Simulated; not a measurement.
# Charge state +1 of Co_B in BP (F-43m), part 2 of 2

Aim: the structure, spin and electronic states of Co_B in BP (F-43m) with charge +1. The model is a cell of 54 host atoms with 1 B taken out and 1 Co put in.

Plane-wave PAW DFT, r2SCAN; relaxation and single points of a defect supercell at fixed charge in a uniform background.

So far: The structure; Relaxing the atoms, r2SCAN.

## 3. Single point on the relaxed structure

Level of this step: plane-wave PAW DFT, r2SCAN; single point of a charged defect supercell on the structure relaxed with r2SCAN; PAW set soft_1.

This run also reports how far each state near the gap is spread, and the spin density at the nuclei.

Input file qp1_M1.point/input.yaml:

```yaml
crystal:
  checkpoint: "../qp1_M1.relax.run"
  host: checkpoint
total_charge: 1
basis:
  ecutwfc: 500
  xc_grid: 2
hamiltonian:
  xc: r2scan
  pseudopotentials: { kind: paw, paw: { folder: soft_1 } }
kpoints:
  mp_grid: { grid: [2, 2, 2], shift: [0.5, 0.5, 0.5] }
magnetization:
  spin_polarized: true
  initial_magnetization: 1
  spin_locking: { lock_magnetization: hard }
scf:
  occupations: { method: fixed }
  max_iter: 80
output:
  forces: true
  eigenvalues: true
  charged_corrections:
    epsilon: 9.31
    static_epsilon: 9.42
    defect_position: [0.666667, 0.333333, 0.666667]
  eigenstates: { localisation: true }
  populations: true
  efg: {}
checkpoint:
  read: "../qp1_M1.relax.run"
  write: "../qp1_M1.point.run"
  compress: false
  write_wavefunctions: false
  write_every: 100000
```

Command:

```sh
$ dft run input.yaml --threads 4 --pin off --max-ram 7536MiB --backend cpu --events-out ev --progress --plain --runs-dir out
```

Numbers of over 12 decimals in the logs are rounded to 6 here.

What it wrote:

```text
[...]
crystal.checkpoint: the structure is that of <dir>, a `relax` run, at its step 5: its result, under r2scan at a charge of 1 e; 54 atoms read, 1 with a starting moment; crystal.structure_sha256 for this input is
[...]
Crystal: 54 atoms, lattice volume = 630.129 Å³
Basis set: ecut = 500 eV, 16049 PW (Γ), exchange–correlation on 144×144×144 points (8 copies of the dense FFT grid, shifted against one another)
Bands: 169, of which v1, the nominal top of the filled ones, is band 115 counted from 1 (114 counted from 0)
Symmetry: 1 space group operations
[...]
k-points: 4 of 8 (time reversal used)
[...]
Stability of the state it starts from, as read at its close in the collinear treatment: not read, because the mixer in use, unlike msr1, does not test its closes by its own steps (another_mixer); its run was given moments
Starting moments: Σ|m| = 1 μB on 1 of 54 sites; this step starts from the density that it was given
[...]
SCF iter   1: F=—  HF=-29732.802663 eV  |F-HF|=—  |Δ(HF+E_count)|=         —  Δρ=1.54e-6 (↑1.51e-6 ↓1.54e-6)  dr2=3.50e-8  dr2_τ=3.14e-10  dr2_m=5.18e-11  M=1.000 μB ∫|m|=1.339 μB  β_m=1.20  ethr=4.84e-11  ⟨swp⟩=3.0  Hψ=3188  notcnv=0
[...]
SCF iter   2: F=-29732.802663 eV  HF=-29732.802663 eV  |F-HF|=1.68e-8  |Δ(HF+E_count)|=   1.45e-8  Δρ=1.15e-6 (↑1.13e-6 ↓1.15e-6)  dr2=2.02e-8  dr2_τ=1.71e-10  dr2_m=2.83e-11  M=1.000 μB ∫|m|=1.339 μB  ethr=1.53e-11  ⟨swp⟩=3.0  Hψ=3208  notcnv=0
SCF 1 converged in 2 iterations: F = -29732.802663 eV  dr2 = 2.02e-8
[...]
this state was not tested for a lower state beside it, because the mixer in use, unlike msr1, does not test its closes by its own steps (another_mixer; see scf.mixing.algorithm and scf.lower_state_search)
SCF converged after 2 iterations
Magnetization: 1.0000 μB (115.0000 up, 114.0000 down)
Absolute magnetization: 1.3424 μB (∫|ρ↑−ρ↓|, with the PAW one-centre terms)
[...]
Per-site moments (μB) at R_I (Å): [(-0.000191146, 0.808113), (-0.000177696, 0.808650), (-0.000138092, 0.808236), [... 51 left out ...]
Free energy (F): -29732.802663 eV
[...]
Internal energy: -29732.802663 eV  (E = F + TS)
E sigma→0 (E₀):  -29732.802663 eV
Fermi energy:    9.750001 (↑ 9.750001, ↓ 8.948544) eV
[...]
--- Forces (eV/Å), atoms counted from 1 ---
  atom   1  B      0.00119382     0.00009609    -0.00104957
  atom   2  P      0.00135089     0.00194583     0.00093966
  [... 8 atoms left out ...]
  atom  11  B     -0.00088976     0.00187869     0.00145103
  [... 10 atoms left out ...]
  atom  22  P      0.00205724     0.00584200     0.00467222
  [... 1 atom left out ...]
  atom  24  P      0.00385919     0.00378869    -0.00272610
  [... 3 atoms left out ...]
  atom  28  P      0.00584815    -0.00058414     0.00499099
  [... 6 atoms left out ...]
  atom  35  B     -0.00146550     0.00207319    -0.00123190
  [... 4 atoms left out ...]
  atom  40  P      0.00109638    -0.00017594     0.00299013
  [... 2 atoms left out ...]
  atom  43  B      0.00114078     0.00031309     0.00088262
  [... 3 atoms left out ...]
  atom  47  Co    -0.00207660    -0.00490954    -0.00386843
  [... 3 atoms left out ...]
  atom  51  B      0.00064259     0.00216514    -0.00189220
  [... 1 atom left out ...]
  atom  53  B     -0.00103512     0.00108076    -0.00151236
  [... 1 atom left out ...]
  max |Σ_I F_I| component: 2.80e-3 eV/Å
--- PAW observables at the nuclei: V_zz in 10²¹ V/m², potentials from the cell's mean, atoms counted from 1 ---
  [... 20 lines on atoms farther from the defect left out ...]
  atom  11  B  V_zz =    +0.215314   η = 0.7276   by run symmetry: allowed
            electrostatic potential = -325.982468 V   contact ρ = 485.157370 e/Å³   contact ρ_s (e/Å³): all electrons +0.017742, valence +0.015766
  [... 20 lines on atoms farther from the defect left out ...]
  atom  22  P  V_zz =    +1.064918   η = 0.0056   by run symmetry: allowed
[...]
atom  24  P  V_zz =    -0.345936   η = 0.8683   by run symmetry: allowed
[...]
atom  28  P  V_zz =    -0.349018   η = 0.8545   by run symmetry: allowed
[...]
atom  35  B  V_zz =    +0.198883   η = 0.5615   by run symmetry: allowed
[...]
atom  40  P  V_zz =    -0.346524   η = 0.8675   by run symmetry: allowed
[...]
atom  43  B  V_zz =    +0.214963   η = 0.7245   by run symmetry: allowed
[...]
atom  47  Co V_zz =    +1.319415   η = 0.0045   by run symmetry: allowed
[...]
atom  51  B  V_zz =    +0.198925   η = 0.5618   by run symmetry: allowed
[...]
atom  53  B  V_zz =    +0.215365   η = 0.7215   by run symmetry: allowed
[...]
--- Charged-cell corrections in eV (Makov–Payne, q = +1.000 e, ε = 9.310 of the electrons, 9.420 with the ions) ---
[...]
E_corr1          = +0.260537  (monopole, q²α_M/2εL)
  F Makov-Payne    = n/a  (the rows are of the electrons' constant alone; dft place-levels tells what screens the charge)
[...]
--- Band table (eV; the first three rows and the last of 8) ---
[...]
[... further k-points left out ...]
--- Löwdin populations: 54 sites ---
  site symbol       q [e]    m [muB]
     0      B      3.6256    -0.0003
     1      P      4.2631     0.0030
  [... 8 atoms left out ...]
    10      B      3.6305    -0.0008
  [... 10 atoms left out ...]
    21      P      4.4708     0.0234
  [... 1 atom left out ...]
    23      P      4.4923     0.0428
  [... 3 atoms left out ...]
    27      P      4.4923     0.0427
  [... 6 atoms left out ...]
    34      B      3.6321    -0.0033
  [... 4 atoms left out ...]
    39      P      4.4923     0.0431
  [... 2 atoms left out ...]
    42      B      3.6305    -0.0008
  [... 3 atoms left out ...]
    46     Co     16.4685     0.8201
  [... 3 atoms left out ...]
    50      B      3.6322    -0.0033
  [... 1 atom left out ...]
    52      B      3.6305    -0.0008
  [... 1 atom left out ...]
  spilling = 0.008421 (of n_electrons = 229.000000)
```

Elapsed: 62 s, on 4 threads of Arm Neoverse V1, shared host; peak memory 3.1 GiB; 3.9 min of CPU time.

States next to the filling edge at the first k-point, on the run's own zero (eigenstates.tsv). The participation number counts the atoms that a state is spread over, of 54; bands count from 0.

```
spin  band  energy (eV)  occupation  participation  largest share on  share
down   108        7.944        1.00            7.3              Co47   0.36
down   109        8.236        1.00           22.4              Co47   0.17
down   110        8.236        1.00           22.5              Co47   0.17
down   111        8.283        1.00           45.8              Co47   0.05
down   112        8.948        1.00           43.1              Co47   0.06
down   113        8.948        1.00           43.1              Co47   0.06
down   114       10.217        0.00            5.3              Co47   0.40
down   115       10.784        0.00            6.0              Co47   0.37
down   116       10.784        0.00            6.0              Co47   0.37
down   117       11.386        0.00           52.3               B21   0.02
down   118       11.386        0.00           52.3               B21   0.02
  up   109        8.158        1.00           44.2              Co47   0.05
  up   110        8.159        1.00           44.2              Co47   0.05
  up   111        8.227        1.00           44.0               B21   0.04
  up   112        8.864        1.00           42.0              Co47   0.05
  up   113        8.864        1.00           42.0              Co47   0.05
  up   114        9.750        1.00            7.3              Co47   0.30
  up   115       10.313        0.00            9.3              Co47   0.25
  up   116       10.313        0.00            9.3              Co47   0.25
  up   117       11.375        0.00           52.5               P14   0.03
  up   118       11.380        0.00           52.4               B21   0.02
  up   119       11.380        0.00           52.4               B21   0.02
```

Under r2SCAN at the first k-point of a 2×2×2 shifted mesh, the highest filled state is spin up, spread over 7 of 54 atoms, and the lowest empty one, 0.47 eV above it, is spin down, spread over 5 of 54 atoms.

Valence electrons by atom (Löwdin), nearest atoms first, with the excess over far atoms of the same element, which can also hold differences between inequivalent host sites (the log counts sites from 0):

```
atom  distance from the centre (Å)  electrons  excess
Co47                          0.01     16.469       -
 P22                          2.10      4.471   0.198
 P28                          2.10      4.492   0.219
 P24                          2.11      4.492   0.220
 P40                          2.11      4.492   0.219
 B53                          3.22      3.630   0.005
 B11                          3.22      3.631   0.005
 B43                          3.22      3.631   0.005
```

The largest moments in the atoms' spheres: Co47 0.76, P40 0.00, P24 0.00, P28 0.00, B29 0.00, B45 0.00 μB.

Contact couplings A = (2/3) μ0 ge μB gN μN ρs / (2S h), for each element's most abundant magnetic isotope:

| atom | isotope | distance from the centre (Å) | contact spin density (e/Å³) | A (MHz) |
| --- | --- | --- | --- | --- |
| P16 | 31P | 4.94 | 0.314 | 84.2 |
| P2 | 31P | 4.95 | 0.314 | 84.2 |
| P32 | 31P | 4.94 | 0.313 | 84.1 |
| P4 | 31P | 4.95 | 0.191 | 51.3 |
| P20 | 31P | 4.95 | 0.191 | 51.2 |
| P34 | 31P | 4.94 | 0.190 | 51.1 |
| P24 | 31P | 2.11 | 0.119 | 32.0 |
| P28 | 31P | 2.10 | 0.119 | 32.0 |
| P40 | 31P | 2.11 | 0.119 | 32.0 |
| P22 | 31P | 2.10 | 0.0718 | 19.3 |

From the caveats of place-levels on the r2SCAN run of this state at a 2×2×2 shifted mesh, each cut to its opening words:

- charge +1 (1 μB): its alignment with the host at atomic sites is doubtful: the mean over the far sites moves by -0.1218 eV from their farther parts to their nearer, more than [...]
- charge +1 (1 μB): flagged: stability check not made

## 4. Results

* charge: +1
* total moment: 1.00 μB, locked in the input
* energy gained in the first finished relaxation of this state as set up: 2.58 eV, from the randomly displaced start
* largest displacement from the ideal sites: 0.14 Å
* neighbours of Co47: P 2.10, P 2.10, P 2.10, P 2.11, B 3.22, B 3.22, B 3.22, B 3.23, B 3.23, B 3.23, B 3.23, B 3.23, B 3.23, B 3.23 Å
* correction by place-levels, image charge and alignment (r2SCAN): 0.36 eV
* move of Co47 off its site: 0.01 Å
* highest filled state at the first k-point: spin up, spread over 7 of 54 atoms
* lowest empty state at the first k-point: 0.47 eV above it, spin down, spread over 5 of 54 atoms
* largest moment in an atom's sphere: 0.76 μB on Co47
* largest contact hyperfine coupling: 84 MHz (31P, P16)

At charge +1 the cell relaxes by 2.58 eV from its start (a figure that depends in part on that start) in its first finished relaxation; after the last one (r2SCAN) atoms stand up to 0.14 Å from the ideal sites; at the first k-point the highest filled state is spread over 7 of 54 atoms and the lowest empty one lies 0.47 eV above it. place-levels (r2SCAN) holds charge +1 at 1 μB (lowest), 3 μB (1.03 eV over the lowest) and 5 μB (2.23 eV over the lowest), and puts (+1/0) at 0.34 eV above the valence top, with a gap of 1.41 eV. The energy fell by 2.582 eV from the randomly displaced start; against the sites as typed, P40 ends farthest off, by 0.14 Å, once the mean shift is taken out. Against a neutral run at the same places, place-levels reads the difference in charge as narrow (1.24 Å where it is widest against the cell, wide from 1.36 Å); the carrier so read can be that of either run. What this leaves open: r2SCAN makes the gap too small and tends to spread out bound carriers.

[Logs are printed without paths, hosts, clocks, repeated set-up lines and the standing remarks that a program may print on its own settings, such as how far it seeks lower states.]

[Hosts, paths, dates, database ids (printed as entryN), source tags and the programs' standing remarks are cut or masked in the printed files.]

[A defect's name tells the site on which it was built; relaxed atoms can leave that site.]

[For some hosts the program warned that the k-mesh of the response run may be too coarse for force constants and the static dielectric constant; such warnings are not shown here.]
